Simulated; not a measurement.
## Ga2TeS (model structure): convergence and level of theory in optics

Aim: to see which settings the spectrum of Ga2TeS (model structure) depends on, and what each costs. The structure is a model built here, which may or may not match a known phase.

Program: an electronic-structure code. Level of theory: DFT, PBE, plane-wave PAW, default files, scalar-relativistic, independent-particle optical response without local fields. Results are calculated unless marked as measured.

Report form: the programs' logs are mostly left out.

In doubt: masses and optical values from hybrid runs of this build are listed as unsure, which bears on optical spectra.

### 1. The structure

The cell holds 4 atoms: 1 Te, 2 Ga and 1 S. Its edges and angles: a = 3.856 Å, b = 3.856 Å, c = 33.552 Å, α = 90.0°, β = 90.0°, γ = 120.0°. All Se replaced by Te in a single layer of Ga2SeS. Vacuum lies along c. The height across the vacuum is the one that the program set for its solve, not the one typed.

Coordinates:

```cif
data_structure
_symmetry_space_group_name_H-M 'P 1'
_symmetry_Int_Tables_number 1
_cell_length_a 3.8559
_cell_length_b 3.8559
_cell_length_c 33.5519
_cell_angle_alpha 90.000
_cell_angle_beta 90.000
_cell_angle_gamma 120.000
_cell_volume 432.02
loop_
_atom_site_label
_atom_site_type_symbol
_atom_site_fract_x
_atom_site_fract_y
_atom_site_fract_z
_atom_site_occupancy
Te1 Te 0.00000 0.00000 0.23601 1
Ga2 Ga 0.66667 0.33333 0.34952 1
Ga3 Ga 0.66667 0.33333 0.27326 1
S4 S 0.00000 0.00000 0.38134 1
```

### 2. Relaxation

The structure was built or cut out here, so it is relaxed before any spectrum is computed.

This step: DFT, PBE, plane-wave PAW, default files, scalar-relativistic, relaxation.

File input.yaml:

```yaml
crystal:
  lattice:
    - [3.85593787, 0.0, 0.0]
    - [-1.92796893, 3.33934015, 0.0]
    - [0.0, 0.0, 20.71316188]
  atoms:
    - { symbol: Te, position: [0.0, 0.0, 0.38229798] }
    - { symbol: Ga, position: [0.66666667, 0.33333333, 0.56615765] }
    - { symbol: Ga, position: [0.66666667, 0.33333333, 0.4426425] }
    - { symbol: S, position: [0.0, 0.0, 0.61770202] }
  periodic: [true, true, false]
kpoints:
  mp_grid: { grid: [8, 8, 1] }
scf:
  occupations: { method: fermi_dirac, width: 0.05 }
hamiltonian:
  xc: pbe
  pseudopotentials: { kind: paw }
output:
  forces: true
  stress: true
relax:
  f_tol: 0.02
  max_steps: 50
  cell: {}
```

Command:

```bash
$ dft run input.yaml --threads 4 --pin off --max-ram 8192MiB --backend cpu --events-out ev --progress --plain --runs-dir out
```

Elapsed: 5.4 s, on 4 threads of AMD EPYC 9R45, shared host; peak memory 0.8 GiB.

With the open boundary the program solves in a cell lengthened to 33.6 Å along the normal; volumes below are of that cell.

Step by step:

```csv
step,energy less that of the first step (eV),largest force component (eV/Å),volume (Å³)
1,0.0000,1.6244,432.02
2,-0.0898,0.8987,439.87
3,-0.1378,0.0747,442.57
4,-0.1384,0.0059,441.45
5*,-0.1388,0.0059,441.45
```

Relaxation steps marked * repeat the geometry before them on a plane-wave basis chosen anew for their cell, so energy and pressure can jump there.

The run keeps the 6 symmetry operations that it works with, so distortions that break them were not tested.

```csv
cell as run,before,after,change
a (Å),3.856,3.898,+1.1 %
b (Å),3.856,3.898,+1.1 %
```

The atoms that moved most (Å, along periodic axes as changes of fractional coordinates times the final cell, across vacuum about the mean position):

```csv
atom,dx,dy,dz,length
Ga3,0.000,0.000,0.103,0.103
S4,0.000,0.000,-0.097,0.097
Te1,0.000,0.000,-0.020,0.020
Ga2,0.000,0.000,0.014,0.014
```

The relaxed structure:

```xyz
4
Lattice="3.8978 0.0000 0.0000 -1.9489 3.3756 0.0000 0.0000 0.0000 33.5519" Properties=species:S:1:pos:R:3
Te    0.0000    0.0000    7.8986
Ga    1.9489    1.1252   11.7411
Ga    1.9489    1.1252    9.2717
S     0.0000    0.0000   12.6972
```

The relaxation ends with a largest force component of 0.0059 eV/Å.

### 3. Spectrum

With the density converged, the vertical transitions are summed over the zone.

This step: DFT, PBE, plane-wave PAW, default files, scalar-relativistic, independent-particle optical response without local fields.

File input.yaml:

```yaml
crystal:
  lattice:
    - [3.8977709551, -2.9e-09, 0.0]
    - [-1.948885475, 3.3755686667, 0.0]
    - [0.0, 0.0, 33.5519239755]
  atoms:
    - { symbol: Te, position: [0.0, 0.0, 0.2354137336] }
    - { symbol: Ga, position: [0.6666666667, 0.3333333333, 0.3499386718] }
    - { symbol: Ga, position: [0.6666666667, 0.3333333333, 0.2763398136] }
    - { symbol: S, position: [0.0, 0.0, 0.3784334656] }
  periodic: [true, true, false]
kpoints:
  mp_grid: { grid: [8, 8, 1] }
scf:
  occupations: { method: fixed }
hamiltonian:
  xc: pbe
  pseudopotentials: { kind: paw }
output:
  optics:
    e_range: [0, 12]
    de: 0.05
    sigma: 0.1
    nscf_kmesh: { grid: [15, 15, 1] }
    bands: { spectra_wanted_up_to: 12 }
```

Elapsed: 29 s, on 4 threads; peak memory 1.6 GiB; 1.8 min of CPU time.

Read-outs, printed or worked out from the files:

```
static polarisability along x                         : 5.650 Å
onset (0.5 % absorbance, or the direct gap if higher) : 2.385 eV
strongest absorbance peak                             : 3.427 eV
peak absorbance                                       : 27.41 %
least direct gap on the mesh                          : 0.9150 eV
bands summed                                          : 79
spectra valid up to                                   : 18.29 eV
program's estimate of the k-sum error in Im epsilon   : 0.04 %
electrons in the f-sum                                : 19.77
```

The absorbance of the free sheet, E ∥ x or y has structure finer than the step of the table below, so its rows give means over 0.25 eV, whole bins alone (the curve runs from 0 to 12 eV). Peaks (eV: height): 3.450: 27.3, 4.400: 25.1, 5.650: 21.0.

The absorbance of the free sheet, E ∥ x or y by photon energy; means over each step:

```csv
photon energy (eV),"absorbance of the free sheet, E ∥ x or y (%)"
0.50,0
0.75,0.0302
1.00,0.346
1.25,0.279
1.50,0.209
1.75,0.394
2.00,0.472
2.25,0.443
2.50,1.27
2.75,4.25
3.00,7.91
3.25,18.5
3.50,24.9
3.75,18.7
4.00,18.0
4.25,21.5
4.50,23.5
4.75,19.3
5.00,19.3
5.25,17.6
5.50,18.1
5.75,19.3
6.00,15.2
6.25,13.6
6.50,13.9
6.75,13.3
7.00,12.1
7.25,12.0
7.50,9.88
7.75,8.33
8.00,8.66
8.25,8.14
8.50,6.98
8.75,6.87
9.00,7.89
9.25,7.45
9.50,6.74
9.75,5.52
10.00,4.93
10.25,4.32
10.50,4.75
10.75,4.28
11.00,4.21
11.25,3.94
11.50,3.27
11.75,3.07
```

### 4. Scissors of 1 eV

A scissors shift moves all empty bands up rigidly, as a cheap stand-in for the quasiparticle correction.

Edit input.yaml of step 3 so:

```diff
@@ -23,2 +23,3 @@
     sigma: 0.1
+    scissors: 1.0
     nscf_kmesh: { grid: [15, 15, 1] }
```

Elapsed: 26 s, on 4 threads; peak memory 1.5 GiB; 99 s of CPU time.

Numbers from this step:

* static polarisability along x: 4.545 Å
* onset (0.5 % absorbance, or the direct gap if higher): 1.915 eV
* strongest absorbance peak: 4.427 eV
* peak absorbance: 32.18 %
* least direct gap on the mesh: 1.915 eV
* bands summed: 71
* spectra valid up to: 17.93 eV
* electrons in the f-sum: 19.28

The absorbance of the free sheet has structure finer than the step of the table below, so its rows give means over 0.25 eV, whole bins alone (the curve runs from 0 to 12 eV). Peaks (eV: height): base run 3.450: 27.3, 4.400: 25.1, 5.650: 21.0; scissors of 1 eV 4.450: 32.0, 5.400: 28.8, 6.650: 23.7.

The runs together. The absorbance of the free sheet by photon energy; means over each step:

```csv
photon energy (eV),base run (%),scissors of 1 eV (%)
0.50,0,0
0.75,0.0302,0
1.00,0.346,0
1.25,0.279,0
1.50,0.209,0
1.75,0.394,0.0655
2.00,0.472,0.685
2.25,0.443,0.504
2.50,1.27,0.347
2.75,4.25,0.615
3.00,7.91,0.706
3.25,18.5,0.636
3.50,24.9,1.75
3.75,18.7,5.64
4.00,18.0,10.2
4.25,21.5,22.3
4.50,23.5,29.4
4.75,19.3,22.5
5.00,19.3,21.4
5.25,17.6,25.1
5.50,18.1,27.0
5.75,19.3,22.3
6.00,15.2,22.2
6.25,13.6,20.2
6.50,13.9,20.6
6.75,13.3,21.8
7.00,12.1,17.2
7.25,12.0,15.3
7.50,9.88,15.7
7.75,8.33,15.0
8.00,8.66,13.6
8.25,8.14,13.4
8.50,6.98,11.0
8.75,6.87,9.28
9.00,7.89,9.62
9.25,7.45,9.02
9.50,6.74,7.72
9.75,5.52,7.59
10.00,4.93,8.67
10.25,4.32,8.18
10.50,4.75,7.39
10.75,4.28,6.05
11.00,4.21,5.39
11.25,3.94,4.72
11.50,3.27,5.18
11.75,3.07,4.65
```

The static polarisability goes from 5.65 to 4.54 Å, the least direct gap goes from 0.915 to 1.92 eV, the onset goes from 2.39 to 1.92 eV and the strongest peak goes from 3.43 to 4.43 eV, at about the same cost.

### 5. Hybrid HSE06

A hybrid functional mixes in exact exchange, which opens the gap towards quasiparticle values at a higher cost.

This step: DFT, HSE06, plane-wave PAW, default files, scalar-relativistic, independent-particle optical response without local fields.

Edit input.yaml of step 4 so:

```diff
@@ -12,7 +12,8 @@
 kpoints:
-  mp_grid: { grid: [8, 8, 1] }
+  mp_grid: { grid: [5, 5, 1] }
 scf:
   occupations: { method: fixed }
+  n_extra_bands: 18
 hamiltonian:
-  xc: pbe
+  xc: hse06
   pseudopotentials: { kind: paw }
@@ -22,5 +23,4 @@
     de: 0.05
-    sigma: 0.1
-    scissors: 1.0
-    nscf_kmesh: { grid: [15, 15, 1] }
-    bands: { spectra_wanted_up_to: 12 }
+    sigma: 0.15
+    nscf_kmesh: { grid: [9, 9, 1] }
+    bands: scf
```

Elapsed: 9.1 min, on 4 threads; peak memory 4.9 GiB.

Numbers from this step:

| Item | Value |
| --- | --- |
| static polarisability along x | 4.145 Å |
| least direct gap on the mesh | 1.638 eV |
| bands summed | 42 |
| spectra valid up to | 7.046 eV |
| electrons in the f-sum | 18.65 |

The sum runs over mesh points 0.21 Å⁻¹ apart with no interpolation, so peaks are partly noise of the mesh and static values carry its error.

The runs together. The absorbance of the free sheet by photon energy; read off at these points:

```csv
photon energy (eV),base run (%),hybrid HSE06 (%)
0.50,0,0
1.00,0.417,0
1.50,0.192,0.223
2.00,0.476,0.00211
2.50,1.14,0.630
3.00,7.69,0.112
3.50,25.9,4.45
4.00,18.2,18.4
4.20,20.0,28.1
4.40,25.1,15.8
4.50,23.9,14.1
5.00,19.6,14.8
5.40,16.3,26.7
5.50,17.6,25.8
5.65,21.0,24.0
6.00,14.8,22.6
6.50,14.4,23.4
7.00,12.1,12.1
7.50,9.88,-
8.00,8.60,-
8.50,6.93,-
9.00,7.81,-
9.50,7.16,-
10.00,4.87,-
10.50,5.10,-
11.00,4.18,-
11.50,3.21,-
12.00,2.95,-
```

The static polarisability goes from 5.65 to 4.15 Å and the least direct gap goes from 0.915 to 1.64 eV, at 19 times the base run's time. The lines are 0.15 eV wide here and 0.1 eV there, which moves peaks by itself. Part of this change is the error of a sum at mesh points without interpolation, not the method.

### 6. Runs side by side

Times are for 4 threads of AMD EPYC 9R45, shared host. The runs compared:

```csv
no.,run,least direct gap on the mesh (eV),static polarisability along x (Å),time,memory (GiB)
1,spectrum,0.9150,5.650,29 s,1.6
2,scissors of 1 eV,1.915,4.545,26 s,1.5
3,hybrid HSE06 (k not converged),1.638,4.145,9.1 min,4.9
```

### 7. Summary of results

```yaml
static_polarisability_along_x: 5.65 Å
onset_0p5_absorbance_or_the_direct_gap_if_higher: 2.39 eV
strongest_absorbance_peak: 3.43 eV
peak_absorbance: 27.4 %
```

The static polarisability moves most in “hybrid HSE06” (-27 %, partly through the sum over k) and “scissors of 1 eV” (-20 %). The absorbance passes 0.5 % only at 2.39 eV, 1.47 eV above the least direct gap: the lowest transitions are weak or forbidden for this polarisation, or few states take part. Across the runs of step 6 the least direct gap on the mesh runs from 0.915 eV (spectrum) to 1.92 eV (scissors of 1 eV), while the wall time spans a factor of 21. Excitons and phonon-assisted transitions are missing, and so are local fields; PBE gaps are as a rule too small, which pulls the onset down and the polarisability up. In the base run ε includes the program's bounded estimate of what the bands above those summed add. Spin-orbit coupling is left out although heavy atoms are present. In the base run the cell is 33.6 Å high, and the in-plane polarisability is (ε − 1) times that height over 4π; a run in another cell uses its own height.

[Logs are printed without paths, hosts, clocks, repeated set-up lines and the standing remarks that a program may print on its own settings, such as how far it seeks lower states.]

[Hosts, paths, dates, database ids (printed as entryN), source tags and the programs' standing remarks are cut or masked in the printed files.]
